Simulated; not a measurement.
## MnCuO2: parallel and opposed starts

Aim: find out whether MnCuO2 carries moments, and which collinear order costs least.

Calculated with an electronic-structure code; PBEsol with U = 6 eV on Cu d and U = 4 eV on Mn d; plane-wave spin-polarised DFT, collinear, default PAW files, self-consistent single point.

## Step 1: The starting structure

The structure is monoclinic, space group C2/m (No. 12). The conventional cell has a = 5.575 Å, b = 2.893 Å, c = 5.875 Å, α = 90.00°, β = 103.97°, γ = 90.00°. Nearest to Mn lie 6 O at 1.94 to 2.25 Å. Nearest to Cu lie 2 O at 1.83 Å. Nearest to O lie 1 Cu at 1.83 Å and 3 Mn at 1.94 to 2.25 Å. Farther neighbours and most contacts between anions are not listed.

As a file:

```cif
data_structure
_symmetry_space_group_name_H-M 'P 1'
_symmetry_Int_Tables_number 1
_cell_length_a 3.1405
_cell_length_b 3.1405
_cell_length_c 5.8746
_cell_angle_alpha 102.374
_cell_angle_beta 102.374
_cell_angle_gamma 54.846
_cell_volume 45.97
loop_
_atom_site_label
_atom_site_type_symbol
_atom_site_fract_x
_atom_site_fract_y
_atom_site_fract_z
_atom_site_occupancy
Mn1 Mn 0.00000 0.00000 0.00000 1
Cu2 Cu 0.50000 0.50000 0.50000 1
O3 O 0.59504 0.59504 0.82003 1
O4 O 0.40496 0.40496 0.17997 1
```

## Step 2: Order 1, typed as ferro ++

A self-consistent run from these starting moments shows which magnetic state they lead to.

All moments start parallel, the simplest order.

Contents of input.yaml:

```yaml
crystal:
  lattice:
    - [2.7876207775, -1.44638316, 0.0]
    - [2.7876207775, 1.44638316, 0.0]
    - [-1.4182248592, 0.0, 5.7007968161]
  atoms:
    - { symbol: Mn, position: [0.0, 0.0, 0.0], spin: 4.5 }
    - { symbol: Cu, position: [0.5, 0.5, 0.5], spin: 1.0 }
    - { symbol: O, position: [0.59503922, 0.59503922, 0.82002781] }
    - { symbol: O, position: [0.40496078, 0.40496078, 0.17997219] }
magnetization:
  spin_polarized: true
kpoints:
  mp_grid: { grid: [12, 12, 6] }
hamiltonian:
  xc: pbesol
  hubbard:
    sites:
      - { species: Cu, l: d, u_eff: 6.0 }
      - { species: Mn, l: d, u_eff: 4.0 }
    projectors: ortho-atomic
scf:
  occupations: { method: fermi_dirac, width: 0.05 }
checkpoint:
  write: ground.run
  compress: false
  write_wavefunctions: false
  write_every: 100000
output:
  write_density: true
  write_potential: true
  elf: true
  volumetric_format: npy
```

Command:

```
> dft run input.yaml --threads 4 --pin off --max-ram 8192MiB --backend cpu --events-out ev --progress --plain --runs-dir out
```

Numbers of over 12 decimals in the logs are rounded to 6 here.

The program printed:

```text
Engine: dft, aarch64-unknown-linux-gnu
Pseudopotentials: kind: paw
Pseudopotential: Mn, paw, valence charge 15, recommended cutoff 420 eV (normal), Mn.paw
Pseudopotential: Cu, paw, valence charge 19, recommended cutoff 420 eV (normal), Cu.paw
Pseudopotential: O, paw, valence charge 6, recommended cutoff 420 eV (normal), O.paw
Functional definition: PBEsol
  exchange = pbesol_x
  correlation = pbesol_c
Crystal: 4 atoms, lattice volume = 45.971 Å³
Basis set: ecut = 420 eV, 899 PW (Γ)
Bands: 31, of which v1, the nominal top of the filled ones, is band 23 counted from 1 (22 counted from 0)
Symmetry: 4 space group operations
Space group: C2/m (ITA 12), of the structure as read, at distance tolerance 3.6e-5 Å
Magnetic group: BNS 12.58 (UNI 65), of the structure as read, at distance tolerance 3.6e-5 Å
k-points: 242 of 864
Non-local potential: Mn, projectors of the file, l = 0: 3, l = 1: 2, l = 2: 3, l = 3: 1
Non-local potential: Cu, projectors of the file, l = 0: 3, l = 1: 2, l = 2: 3, l = 3: 1
Non-local potential: O, projectors of the file, l = 0: 2, l = 1: 2, l = 2: 1
PAW form: soft (Blöchl's): semilocal exchange-correlation on the pseudo side does not see the compensation charge
PAW frozen core: Mn, regenerated for the run's functional, and the local potential with it (the file was generated under x = pbe(κ = 0.804, μ = 0.219515), c = pbe(β = 0.066725))
PAW frozen core: Cu, regenerated for the run's functional, and the local potential with it (the file was generated under x = pbe(κ = 0.804, μ = 0.219515), c = pbe(β = 0.066725))
PAW frozen core: O, regenerated for the run's functional, and the local potential with it (the file was generated under x = pbe(κ = 0.804, μ = 0.219515), c = pbe(β = 0.066725))
PAW one-centre angular grid: Mn, 590 points (default); XC on 64 Gauss nodes
PAW one-centre angular grid: Cu, 590 points (default); XC on 64 Gauss nodes
PAW one-centre angular grid: O, 110 points (default); XC on 64 Gauss nodes
Initial density: superposition of atomic densities (chi_scale 0.1, normalization cell, long waves kept (reshape's long-wave potential 0.20 eV rms))
Starting moments: Σ|m| = 5.5 μB on 2 of 4 sites
Initial wavefunctions: pseudopotential atomic-orbital guess
Functional: x = pbesol(κ = 0.804, μ = 0.123457), c = pbesol(β = 0.046)
SCF iter   1: F=—  HF=-11576.211716 eV  |F-HF|=—  |Δ(HF+E_count)|=         —  Δρ=9.86e-2 (↑9.40e-2 ↓9.86e-2)  dr2=6.78e0  dr2_m=2.12e0  M=4.000 μB ∫|m|=4.409 μB  β_m=0.30  ethr=3.10e-3  ⟨swp⟩=5.4  Hψ=51903  notcnv=0
preconditioner: auto → Kerker (q_TF=auto, 2.729 Å⁻¹)  [metal: Δε(μ)=0.007 eV  Ē_g=12.490 eV  σ=0.050 eV  W_gap=0.03  n_scr=16 (ndim 8)  ℏωp=30.0 eV  f_vac=0.000  D(μ)=0.73/eV (n_scr^D=2)]
spin=Collinear: Kerker preconditioning applied to the charge; magnetization (m = ρ↑ − ρ↓) channel mixes plain (no charge-response kernel on spin).
SCF iter   2: F=—  HF=-11575.596488 eV  |F-HF|=—  |Δ(HF+E_count)|=   6.15e-1  Δρ=5.87e-2 (↑5.87e-2 ↓5.55e-2)  dr2=6.30e-1  dr2_m=1.18e0  M=4.000 μB ∫|m|=4.449 μB  β_m=0.30  ethr=3.10e-3  ⟨swp⟩=3.1  Hψ=32469  notcnv=0  defer=1048
SCF iter   3: F=—  HF=-11575.851101 eV  |F-HF|=—  |Δ(HF+E_count)|=   2.55e-1  Δρ=4.45e-2 (↑4.45e-2 ↓3.80e-2)  dr2=1.60e-1  dr2_m=6.46e-1  M=4.000 μB ∫|m|=4.400 μB  β_m=0.30  ethr=1.37e-3  ⟨swp⟩=2.1  Hψ=19570  notcnv=0  defer=1048
SCF iter   4: F=—  HF=-11576.066036 eV  |F-HF|=—  |Δ(HF+E_count)|=   2.15e-1  Δρ=3.07e-2 (↑3.07e-2 ↓2.65e-2)  dr2=2.13e-2  dr2_m=3.39e-1  M=4.000 μB ∫|m|=4.371 μB  β_m=0.30  ethr=3.47e-4  ⟨swp⟩=2.8  Hψ=29596  notcnv=0  defer=1048
SCF iter   5: F=—  HF=-11576.159399 eV  |F-HF|=—  |Δ(HF+E_count)|=   9.34e-2  Δρ=2.29e-2 (↑2.29e-2 ↓1.96e-2)  dr2=1.83e-2  dr2_m=1.87e-1  M=4.000 μB ∫|m|=4.342 μB  β_m=0.30  ethr=4.62e-5  ⟨swp⟩=2.2  Hψ=18315  notcnv=0  defer=1048
SCF iter   6: F=—  HF=-11576.211532 eV  |F-HF|=—  |Δ(HF+E_count)|=   5.21e-2  Δρ=1.60e-2 (↑1.50e-2 ↓1.60e-2)  dr2=4.18e-3  dr2_m=9.99e-2  M=4.000 μB ∫|m|=4.324 μB  β_m=0.30  ethr=3.98e-5  ⟨swp⟩=2.3  Hψ=27234  notcnv=0  defer=1046
Mixer restart at iter 6: flushing history
spin-set hold released at iteration 6 (site moments contracting): the magnetisation degrees of freedom join the quasi-Newton model from the next iteration; the mixer history was flushed
SCF iter   7: F=—  HF=-11576.241224 eV  |F-HF|=—  |Δ(HF+E_count)|=   2.97e-2  Δρ=1.18e-2 (↑1.17e-2 ↓1.18e-2)  dr2=2.70e-3  dr2_m=5.78e-2  M=4.000 μB ∫|m|=4.305 μB  β_m=0.65  ethr=9.08e-6  ⟨swp⟩=2.1  Hψ=23821  notcnv=0  defer=1047
SCF iter   8: F=—  HF=-11576.288334 eV  |F-HF|=—  |Δ(HF+E_count)|=   4.71e-2  Δρ=3.91e-3 (↑2.07e-3 ↓3.91e-3)  dr2=7.58e-3  dr2_m=1.34e-3  M=4.000 μB ∫|m|=4.260 μB  β_m=0.61  ethr=5.87e-6  ⟨swp⟩=2.4  Hψ=27985  notcnv=0  defer=1047
SCF iter   9: F=—  HF=-11576.288015 eV  |F-HF|=—  |Δ(HF+E_count)|=   3.18e-4  Δρ=2.26e-3 (↑2.26e-3 ↓1.10e-3)  dr2=1.69e-3  dr2_m=1.09e-3  M=4.000 μB ∫|m|=4.247 μB  β_m=0.80  ethr=5.87e-6  ⟨swp⟩=2.0  Hψ=27145  notcnv=0  defer=1058
SCF iter  10: F=—  HF=-11576.289276 eV  |F-HF|=—  |Δ(HF+E_count)|=   1.26e-3  Δρ=1.67e-3 (↑1.67e-3 ↓1.51e-3)  dr2=2.16e-3  dr2_m=1.21e-4  M=4.000 μB ∫|m|=4.235 μB  β_m=0.58  ethr=3.67e-6  ⟨swp⟩=2.0  Hψ=27388  notcnv=0  defer=1058
SCF iter  11: F=—  HF=-11576.288659 eV  |F-HF|=—  |Δ(HF+E_count)|=   6.17e-4  Δρ=3.20e-4 (↑2.20e-4 ↓3.20e-4)  dr2=9.95e-5  dr2_m=1.43e-5  M=4.000 μB ∫|m|=4.230 μB  β_m=0.79  ethr=3.67e-6  ⟨swp⟩=2.0  Hψ=25946  notcnv=0  defer=1058
SCF iter  12: F=—  HF=-11576.288654 eV  |F-HF|=—  |Δ(HF+E_count)|=   4.30e-6  Δρ=1.06e-4 (↑8.73e-5 ↓1.06e-4)  dr2=2.94e-5  dr2_m=9.18e-7  M=4.000 μB ∫|m|=4.227 μB  β_m=0.90  ethr=2.16e-7  ⟨swp⟩=1.9  Hψ=19831  notcnv=0  defer=1058
SCF iter  13: F=—  HF=-11576.288649 eV  |F-HF|=—  |Δ(HF+E_count)|=   5.60e-6  Δρ=6.81e-5 (↑6.81e-5 ↓5.89e-5)  dr2=1.22e-5  dr2_m=7.79e-8  M=4.000 μB ∫|m|=4.226 μB  β_m=0.95  ethr=6.39e-8  ⟨swp⟩=2.2  Hψ=21728  notcnv=0  defer=1058
SCF iter  14: F=—  HF=-11576.288647 eV  |F-HF|=—  |Δ(HF+E_count)|=   2.21e-6  Δρ=3.03e-5 (↑3.03e-5 ↓1.75e-5)  dr2=1.01e-6  dr2_m=4.71e-8  M=4.000 μB ∫|m|=4.226 μB  β_m=0.97  ethr=2.65e-8  ⟨swp⟩=1.8  Hψ=16248  notcnv=0  defer=1058
iter 15 met the thresholds in force, and the SCF goes on: an eigenvalue changes by 0.79 meV, over its tolerance of 0.50 meV (output.eigenvalues, Limitations)
SCF iter  15: F=-11576.288646 eV  HF=-11576.288646 eV  |F-HF|=4.62e-8  |Δ(HF+E_count)|=   1.46e-7  Δρ=1.23e-5 (↑1.23e-5 ↓3.60e-6)  dr2=7.29e-8  dr2_m=1.13e-8  M=4.000 μB ∫|m|=4.226 μB  β_m=0.99  ethr=2.17e-10  ⟨swp⟩=6.8  Hψ=54156  notcnv=0
SCF iter  16: F=-11576.288646 eV  HF=-11576.288646 eV  |F-HF|=1.12e-8  |Δ(HF+E_count)|=   4.77e-9  Δρ=4.00e-6 (↑3.55e-6 ↓4.00e-6)  dr2=1.11e-8  dr2_m=2.27e-9  M=4.000 μB ∫|m|=4.226 μB  ethr=1.58e-10  ⟨swp⟩=1.2  Hψ=38095  notcnv=0
SCF 1 converged in 16 iterations: F = -11576.288646 eV  dr2 = 1.11e-8
  greatest PAW one-centre occupation: 1.002 electrons in one spin orbital (limit 2), on the Mn atom at site 0 (counted from 0), in its partial waves of l = 1
SCF converged after 16 iterations
an eigenvalue changed by more than its tolerance at an iteration that met the thresholds in force, so the SCF went on 1 time: the last check found none over its tolerance
Magnetization: 4.0000 μB (25.0000 up, 21.0000 down)
Absolute magnetization: 4.2352 μB (∫|ρ↑−ρ↓|, with the PAW one-centre terms)
Spin contamination: 0.0910 ħ² per cell (⟨S²⟩ above its minimum at these occupations)
Per-site moments (μB) at R_I (Å): [(3.403068, 0.799980), (-0.010757, 0.753223), (-0.017384, 0.753223), (-0.017384, 0.753223)]
Free energy (F): -11576.288646 eV
Harris-Foulkes:  -11576.288646 eV  (|F-HF|=1.12e-8)
Internal energy: -11576.288487 eV  (E = F + TS)
E sigma→0 (E₀):  -11576.288567 eV
Entropy (-TS):   -0.000160 eV (-0.040 meV/atom)
Fermi energy:    10.687022 eV
--- Per-component energies (eV) ---
  E_band       = -780.176630
  E_kinetic    = 946.971064
  E_local      = -7636.590068  (includes V_loc(G=0)·N_el)
  E_nonlocal   = 746.781559
  E_hartree    = 3236.327192
  E_xc         = -343.333688
  E_vxc        = -441.841042  (∫ρ·V_xc dr)
  E_hubbard    = 2.241133  (on-site DFT+U / exact-exchange correction)
  E_vhub       = -35.078427  (the Hubbard potential's part of the band-sum identity)
  E_paw        = -3210.473788  (= ΣΔE_a)
  E_vpaw       = -833.080406  (= ΣTr[D̂ρ^β])
  E_aug_tail   = 0.005083  (compensation charges beyond the density's cutoff)
  E_ewald      = -5318.663402
  E_core_change = 0.446428  (= ΣΔE_core)
  E_smearing   = -0.000160  (= −TS)
  E_closure    = 0.000000  (closes the sum)
  Σ components = -11576.288646   (vs F -11576.288646, Δ=0.00e0)
--- Band table (eV; the first three rows and the last of 484) ---
  k-point 0 ↑: bands = [... 19 lower, 6.9639, 7.0650, 7.1976, 7.9962, 8.0650, 10.5813, 12.2682, 12.5606, ... 4 higher]
  k-point 1 ↑: bands = [... 19 lower, 6.7459, 6.7965, 7.4850, 8.2866, 8.3071, 10.4983, 12.2042, 12.8383, ... 4 higher]
  k-point 2 ↑: bands = [... 19 lower, 6.4611, 6.7492, 7.5902, 8.6996, 8.7495, 10.2868, 12.0660, 13.5494, ... 4 higher]
  k-point 241 ↓: bands = [... 19 lower, 8.3515, 9.2058, 12.5468, 13.9527, 13.9863, 14.1442, 14.5909, 14.6604, ... 4 higher]
Occupation matrices written to <dir>
```

The job ended after 19 s (4 threads of Arm Neoverse V1, shared host; peak memory 0.85 GiB).

Site moment by atom:

```
atom  site moment (μB)
 Mn1              3.40
 Cu2             -0.01
  O3             -0.02
  O4             -0.02
```

The run ends ferromagnetic, with moments up to 3.40 μB; some typed moments fell under 0.15 μB.

Spin density in the ac plane of the conventional cell at fractional y = 0.000, with atoms of Mn and Cu and O within 0.2 Å of it.

Ten even steps from '0' (-0.1 e/Å³) to '9' (6.5 e/Å³), each cell a mean:
```
620000000000016
100000000000001
000000000000000
000000000000000
000000000000000
000000000000000
000000000000000
000000000000000
000000000000000
000000000000000
000000000000000
000000000000000
000000000000000
320000000000002
940000000000016
```
Columns run along a (5.6 Å), rows up along c (5.9 Å), edges of the conventional cell, whose origin can differ from the input's. Atoms in or near the plane, at fractional coordinates: Mn at (0.00, 0.00), Cu at (0.50, 0.50), O at (0.60, 0.82), O at (0.40, 0.18).

Valence density in the ac plane of the conventional cell at fractional y = 0.000, with atoms of Mn and Cu and O within 0.2 Å of it. It is the smooth field of the valence electrons, not physical close to the nuclei.

Ten steps, logarithmic in the rise over the least value, from '_' (0 e/Å³) to '@' (51 e/Å³), each cell a mean:
```
##==..__________..::......==##
--..__________::====--....::==
____________..--++++==..______
____________..--====::________
______________..::::..________
____________..--==::__________
__________..++%%##==..________
__________::##@@%%==__________
__________::++##++..__________
__________..::::..____________
________..::----..____________
________::==++==..____________
::..__..--++++==..__________..
**==::..::----::__________..==
%%**::__......__________..==##
```
Columns run along a (5.6 Å), rows up along c (5.9 Å), edges of the conventional cell, whose origin can differ from the input's. Atoms in or near the plane, at fractional coordinates: Mn at (0.00, 0.00), Cu at (0.50, 0.50), O at (0.60, 0.82), O at (0.40, 0.18).

ELF in the ac plane of the conventional cell at fractional y = 0.000, with atoms of Mn and Cu and O within 0.2 Å of it. It is the smooth field of the valence electrons, not physical close to the nuclei.

Values, 15 rows by 15 columns, each cell a mean:
```
0.77 0.51 0.19 0.08 0.10 0.12 0.13 0.28 0.53 0.66 0.64 0.36 0.18 0.48 0.75
0.42 0.21 0.09 0.05 0.04 0.08 0.29 0.64 0.72 0.69 0.80 0.58 0.19 0.30 0.47
0.11 0.07 0.05 0.03 0.03 0.14 0.51 0.76 0.54 0.49 0.78 0.63 0.19 0.12 0.14
0.06 0.05 0.04 0.02 0.03 0.17 0.52 0.76 0.71 0.72 0.73 0.44 0.12 0.06 0.06
0.05 0.04 0.04 0.03 0.04 0.13 0.28 0.45 0.53 0.50 0.37 0.17 0.06 0.04 0.05
0.08 0.07 0.06 0.06 0.09 0.13 0.15 0.20 0.20 0.16 0.14 0.10 0.07 0.07 0.08
0.11 0.11 0.10 0.09 0.13 0.18 0.30 0.58 0.51 0.26 0.17 0.12 0.09 0.10 0.11
0.12 0.12 0.10 0.11 0.16 0.21 0.46 0.81 0.60 0.26 0.17 0.12 0.10 0.11 0.12
0.10 0.09 0.08 0.09 0.14 0.18 0.29 0.41 0.28 0.18 0.14 0.09 0.08 0.09 0.10
0.06 0.06 0.05 0.08 0.14 0.18 0.22 0.21 0.17 0.13 0.09 0.05 0.05 0.05 0.06
0.05 0.05 0.05 0.16 0.45 0.66 0.72 0.71 0.53 0.25 0.07 0.02 0.03 0.04 0.05
0.08 0.08 0.09 0.35 0.73 0.71 0.56 0.74 0.69 0.32 0.06 0.02 0.03 0.05 0.07
0.24 0.22 0.14 0.41 0.80 0.65 0.51 0.74 0.61 0.22 0.05 0.03 0.05 0.08 0.14
0.64 0.51 0.24 0.30 0.70 0.76 0.73 0.62 0.31 0.11 0.06 0.05 0.08 0.22 0.49
0.85 0.66 0.29 0.16 0.39 0.51 0.41 0.22 0.15 0.21 0.22 0.12 0.14 0.44 0.77
```
Columns run along a (5.6 Å), rows up along c (5.9 Å), edges of the conventional cell, whose origin can differ from the input's. Atoms in or near the plane, at fractional coordinates: Mn at (0.00, 0.00), Cu at (0.50, 0.50), O at (0.60, 0.82), O at (0.40, 0.18).

## Step 3: Order 2, typed as antiferro q=(0,1/2,1/2) +−−+

Wavevectors q are in fractions of the reciprocal vectors of the first cell as typed.

Now an order with opposed moments, at the same cutoff and smearing.

To compare like with like, the orbital state of the lowest run so far is carried over.

This order needs a doubled cell of 8 atoms.

Contents of input.yaml:

```yaml
crystal:
  lattice:
    - [2.7876207775, -1.44638316, 0.0]
    - [5.575241555, 2.89276632, 0.0]
    - [1.3693959183, 1.44638316, 5.7007968161]
  atoms:
    - { symbol: Mn, position: [0.0, 0.0, 0.0], spin: 4.5 }
    - { symbol: Mn, position: [0.0, 0.5, 0.0], spin: -4.5 }
    - { symbol: Cu, position: [0.5, 0.0, 0.5], spin: -1.0 }
    - { symbol: Cu, position: [0.5, 0.5, 0.5], spin: 1.0 }
    - { symbol: O, position: [0.59503922, 0.887505705, 0.82002781] }
    - { symbol: O, position: [0.59503922, 0.387505705, 0.82002781] }
    - { symbol: O, position: [0.40496078, 0.112494295, 0.17997219] }
    - { symbol: O, position: [0.40496078, 0.612494295, 0.17997219] }
magnetization:
  spin_polarized: true
kpoints:
  mp_grid: { grid: [12, 6, 6] }
hamiltonian:
  xc: pbesol
  hubbard:
    occupation_matrices:
      a0_more:
        matrix:
          - [0.9972, 0.0007, 0.0, -0.0012, 0.0]
          - [0.0007, 0.9875, 0.0, 0.0073, 0.0]
          - [0.0, 0.0, 0.6991, 0.0, -0.2091]
          - [-0.0012, 0.0073, 0.0, 0.9913, 0.0]
          - [0.0, 0.0, -0.2091, 0.0, 0.8497]
      a0_less:
        matrix:
          - [0.0569, 0.0085, 0.0, 0.0047, 0.0]
          - [0.0085, 0.111, 0.0, -0.037, 0.0]
          - [0.0, 0.0, 0.2043, 0.0, 0.1002]
          - [0.0047, -0.037, 0.0, 0.1134, 0.0]
          - [0.0, 0.0, 0.1002, 0.0, 0.1365]
      a1_more:
        matrix:
          - [0.901, 0.0068, 0.0, -0.001, 0.0]
          - [0.0068, 0.9946, 0.0, 0.0001, 0.0]
          - [0.0, 0.0, 0.9953, 0.0, 0.0001]
          - [-0.001, 0.0001, 0.0, 0.9965, 0.0]
          - [0.0, 0.0, 0.0001, 0.0, 0.9971]
      a1_less:
        matrix:
          - [0.9005, 0.0058, 0.0, -0.0017, 0.0]
          - [0.0058, 0.9911, 0.0, 0.0001, 0.0]
          - [0.0, 0.0, 0.9866, 0.0, 0.0015]
          - [-0.0017, 0.0001, 0.0, 0.9961, 0.0]
          - [0.0, 0.0, 0.0015, 0.0, 0.9969]
    sites:
      - { site: 0, l: d, u_eff: 4.0, starting_ns: [{ spin: up, occupation_matrix: a0_more }, { spin: down, occupation_matrix: a0_less }] }
      - { site: 1, l: d, u_eff: 4.0, starting_ns: [{ spin: up, occupation_matrix: a0_less }, { spin: down, occupation_matrix: a0_more }] }
      - { site: 2, l: d, u_eff: 6.0, starting_ns: [{ spin: up, occupation_matrix: a1_less }, { spin: down, occupation_matrix: a1_more }] }
      - { site: 3, l: d, u_eff: 6.0, starting_ns: [{ spin: up, occupation_matrix: a1_more }, { spin: down, occupation_matrix: a1_less }] }
    projectors: ortho-atomic
scf:
  occupations: { method: fermi_dirac, width: 0.05 }
  lower_state_search: "off"
checkpoint:
  write: ground.run
  compress: false
  write_wavefunctions: false
  write_every: 100000
```

The program printed:

```text
[...]
Crystal: 8 atoms, lattice volume = 91.942 Å³
Basis set: ecut = 420 eV, 1799 PW (Γ)
Bands: 62, of which v1, the nominal top of the filled ones, is band 46 counted from 1 (45 counted from 0)
Symmetry: 2 space group operations
[...]
k-points: 220 of 432
[...]
Starting moments: Σ|m| = 11 μB on 4 of 8 sites
Starting magnetic order: antiferromagnet; a translation exchanges its spin sublattices: spin-degenerate at every k-point
[...]
the translation (0, 0.5, 0) carries every atom to within crystal.symmetry.tolerance of an atom of its element with the starting moment reversed, but both spin channels are solved: the dense FFT box has an odd point count along it
SCF iter   1: F=—  HF=-23153.137741 eV  |F-HF|=—  |Δ(HF+E_count)|=         —  Δρ=9.57e-2 (↑9.57e-2 ↓9.57e-2)  dr2=1.38e1  dr2_m=4.08e0  M=-0.000 μB ∫|m|=8.439 μB  β_m=0.30  ethr=3.10e-3  ⟨swp⟩=5.3  Hψ=89452  notcnv=0  defer=560
[...]
spin=Collinear: Resta preconditioning applied to the charge; magnetization (m = ρ↑ − ρ↓) channel mixes plain (no charge-response kernel on spin).
SCF iter   2: F=—  HF=-23151.675303 eV  |F-HF|=—  |Δ(HF+E_count)|=    1.46e0  Δρ=5.66e-2 (↑5.66e-2 ↓5.66e-2)  dr2=5.68e-1  dr2_m=2.38e0  M=0.000 μB ∫|m|=8.524 μB  β_m=0.30  ethr=3.10e-3  ⟨swp⟩=3.0  Hψ=54563  notcnv=0  defer=3322
[...]
SCF iter  16: F=-23152.622932 eV  HF=-23152.622932 eV  |F-HF|=7.28e-12  |Δ(HF+E_count)|=   8.26e-8  Δρ=1.26e-6 (↑7.90e-7 ↓1.26e-6)  dr2=2.22e-9  dr2_m=3.93e-10  M=0.000 μB ∫|m|=8.331 μB  ethr=1.09e-10  ⟨swp⟩=1.0  Hψ=73226  notcnv=0
SCF 1 converged in 16 iterations: F = -23152.622932 eV  dr2 = 2.22e-9
[...]
SCF converged after 16 iterations
Magnetization: 0.0000 μB (46.0000 up, 46.0000 down)
Absolute magnetization: 8.3654 μB (∫|ρ↑−ρ↓|, with the PAW one-centre terms)
[...]
Per-site moments (μB) at R_I (Å): [(3.370874, 0.799980), (-3.370874, 0.799980), (-0.00339659, 0.753223), (0.00339669, 0.753223), (0.034057, 0.753223), (-0.034057, 0.753223), (0.034057, 0.753223), (-0.034057, 0.753223)]
Free energy (F): -23152.622932 eV
[...]
Internal energy: -23152.622930 eV  (E = F + TS)
E sigma→0 (E₀):  -23152.622931 eV
Entropy (-TS):   -0.000002 eV (-0.000 meV/atom)
Fermi energy:    10.534659 eV
[...]
--- Specified on-site occupations, and those of the state reported ---
  electrons in the specified blocks: 29.8052 specified, 29.8291 found
  site 0 (l=d) ↑: largest change of an orbital's occupation 0.0153; electrons 4.5248 specified, 4.5128 found; spectral distance 0.0119
  site 1 (l=d) ↓: largest change of an orbital's occupation 0.0153; electrons 4.5248 specified, 4.5128 found; spectral distance 0.0119
[...]
Occupation matrices written to <dir>
```

The job ended after 58 s (4 threads; peak memory 2 GiB).

Site moment by atom:

```
atom  site moment (μB)
 Mn1              3.37
 Mn2             -3.37
 Cu3              0.00
 Cu4              0.00
  O5              0.03
  O6             -0.03
  O7              0.03
  O8             -0.03
```

The run ends antiferromagnetic, with moments up to 3.37 μB; some typed moments fell under 0.15 μB, 5.70 meV an atom below the first run in free energy.

[end of part 1 of 3]

[Logs and program files are shortened in this print: banners, set-up blocks, solver, clock and traceback lines can be left out without a mark of their own.]

[Logs are printed without paths, hosts, clocks, repeated set-up lines and the standing remarks that a program may print on its own settings, such as how far it seeks lower states.]

[Hosts, paths, dates, database ids (printed as entryN), source tags and the programs' standing remarks are cut or masked in the printed files.]

[Where a cell is said to come from a database of computed structures, the database is the Materials Project.]
